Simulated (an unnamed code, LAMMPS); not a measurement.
## Aqueous N(CH3)4+ and BF4-, 3.3 mol of salt per kg of water at 300 K (216 atoms): a reference run and its variants

Density of this cell: 1.06 g/cm³. The cell holds 216 atoms: 12 C, 3 N, 136 H, 3 B, 12 F and 50 O. Its edges and angles: a = 12.933 Å, b = 12.933 Å, c = 12.933 Å, α = 90.0°, β = 90.0°, γ = 90.0°. 50 H2O, 3 N(CH3)4+, 3 BF4- placed at random, at 1.06 g/cm³; overlaps pushed apart, then 10 ps at 420 K with stiff harmonic cages for PF6 and BF4 with UFF radii; MMFF94 bonds, angles, torsions, charges and radii (Halgren, J. Comput. Chem. 17, 490 (1996)) in harmonic and 12-6 forms; SPC/E water (Berendsen, Grigera and Straatsma, J. Phys. Chem. 91, 6269 (1987)); charges of ions scaled by 0.85. Snapshot after 20 ps at 300 K and fixed volume.

Geometry: as in the input.

Reference run: Kohn-Sham DFT, PBE+D3(BJ), PAW (set soft_2), plane waves (unnamed code), cutoff 420 eV, Γ point, gaussian smearing of 0.05 eV.

| Quantity | Value |
| --- | --- |
| r.m.s. force component | 0.6465 eV/Å |
| pressure | -1.561 GPa |
| gap (highest filled to lowest empty level) | 4.24 eV |
| SCF cycles | 9 |
| time | 22 s on 8 threads of Arm Neoverse V2, shared host |

**Question.** The same geometry is run again with each of these changes. How far do the results move, and how long does each run take?
- support functions medium
- cutoff 350 eV
- functional HSE06+D3(BJ)
- functional PBE0+D3(BJ)
- spin polarised
- functional LDA (no dispersion)
- support functions low
- dispersion off

Differences are against the plane-wave reference (Kohn-Sham DFT, PBE+D3(BJ), PAW (set soft_2), plane waves), whose r.m.s. force component is 0.647 eV/Å. Energies are set beside the reference only for runs with its functional, potentials and electron count. The program adds a Pulay correction for the finite basis to its stress, so pressure follows the cutoff otherwise than in a code without one. Times are for 8 threads of Arm Neoverse V2, shared host. The reference's time includes ELF and grids, which some other runs skip.

| run | Δ force, r.m.s. (meV/Å) | share of r.m.s. force (%) | Δ energy (meV/atom) | Δ pressure (GPa) | Δ gap (eV) | cycles | time | host memory (GiB) |
| --- | --- | --- | --- | --- | --- | --- | --- | --- |
| reference | - | - | - | - | - | 9 | 22 s | 3.2 |
| support functions medium | 10.6 | 1.63 | -5.27 | -0.0643 | 2.0e-4 | 13 | 99 s | 4.4 |
| cutoff 350 eV | 15.2 | 2.35 | 35.9 | 0.079 | -0.0087 | 9 | 16 s | 2.5 |
| functional HSE06+D3(BJ) | 316 | 48.9 | - | -2.20 | 1.82 | 16 | 6.2 min | 8.2 |
| functional PBE0+D3(BJ) | 317 | 49.0 | - | -2.30 | 2.59 | 17 | 6.2 min | 8.2 |
| spin polarised § | 0.02 | 0.0032 | 0 | 1.0e-4 | 0 | 12 | 27 s | 3.7 |
| functional LDA (no dispersion) | 213 | 32.9 | - | -1.42 | -0.250 | 10 | 22 s | 3.0 |
| support functions low | 10.5 | 1.62 | -5.27 | -0.0629 | -5.0e-4 | 11 | 87 s | 3.8 |
| dispersion off | 3.03 | 0.469 | - | 0.618 | 0 | 9 | 22 s | 3.2 |

§ No starting moments were typed, so this run doesn't test for magnetism.

Among the changes of functional, dispersion, potentials or spin set against this reference that can be judged, functional PBE0+D3(BJ) moves the forces most, by 317 meV/Å r.m.s. (49 %). Left aside here: spin polarised (0.02 meV/Å). Among numerical settings the force difference runs from 10 meV/Å (support functions low) to 15 meV/Å (cutoff 350 eV). At 216 atoms the fastest of the runs at a preset level, support functions low, takes roughly 3.9 times the time of plane waves (whose run also made extra analyses, so the like-for-like ratio is larger), in 11 SCF cycles against 9. Differences between support functions and plane waves include what basis error the plane-wave run still has. The gap changes by +1.82 eV with HSE06 (besides, the parameters of the dispersion term change with the functional). 

[Hosts, paths, dates, database ids (printed as entryN), source tags and the programs' standing remarks are cut or masked in the printed files.]

[The MMFF94 radii named for the starting cell were scaled by 0.96; in molecules described by MMFF94, hydrogen bound to N, O or S took a small fixed 12-6 site in their place.]
